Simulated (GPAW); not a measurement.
Records of electronic-structure calculations.

```
! title: Li2HN (R3m): one start, several treatments of the self-energy
! method: DFT, LDA, plane waves, PAW (and 3 further levels or steps)
! program: GPAW 26.7.0
! settings of one run: cutoff 600 eV, GPAW PAW setups 1.2.1 data release, 4×4×4 k-mesh, nbands 228
! cost: 6 runs, 2.5 min in all on 4 MPI ranks of Arm Neoverse V2, shared host (the runs of this entry)
! notes: The cell and positions are those that the Materials Project relaxed with its own functionals (PBE, PBE+U or r2SCAN), kept fixed. Bands and cutoff are finite, so the gap is not at the basis limit. The miss can reach some tenths of an eV and take either sign; the mesh is an error of its own. The program warns of a poor linear fit in the extrapolation of some level, so the extrapolated values are rough. The 4×4×4 mesh is coarse for this cell, which bears on the long-range parts of exchange and screening.
! G0W0, Godby-Needs plasmon pole: 4.143 eV
! one-shot HSE06: 3.837 eV
! G0W0, extrapolated in the cutoff: 4.369 eV
! one-shot Hartree-Fock: 10.764 eV
! G0W0, full frequency, Hilbert transform: 4.177 eV
! known limits: not at the basis limit; coarse k mesh
CELL_PARAMETERS angstrom
1.80155 1.04013 3.03234
-1.80155 1.04013 3.03234
0.00000 -2.08025 3.03234
ATOMIC_POSITIONS crystal
Li 0.28221 0.28221 0.28221
Li 0.74725 0.74725 0.74725
H 0.08852 0.08852 0.08852
N 0.97503 0.97503 0.97503
```

[Paths, hosts, dates, memory and timing lines, banners, echoed tables and standing remarks are left out of the program output.]

[Logs are printed without paths, hosts, clocks, repeated set-up lines and the standing remarks that a program may print on its own settings, such as how far it seeks lower states.]

[Runs of the session that timed out or met a known fault of the program may be left out.]

[Hosts, paths, dates, database ids (printed as entryN), source tags and the programs' standing remarks are cut or masked in the printed files.]
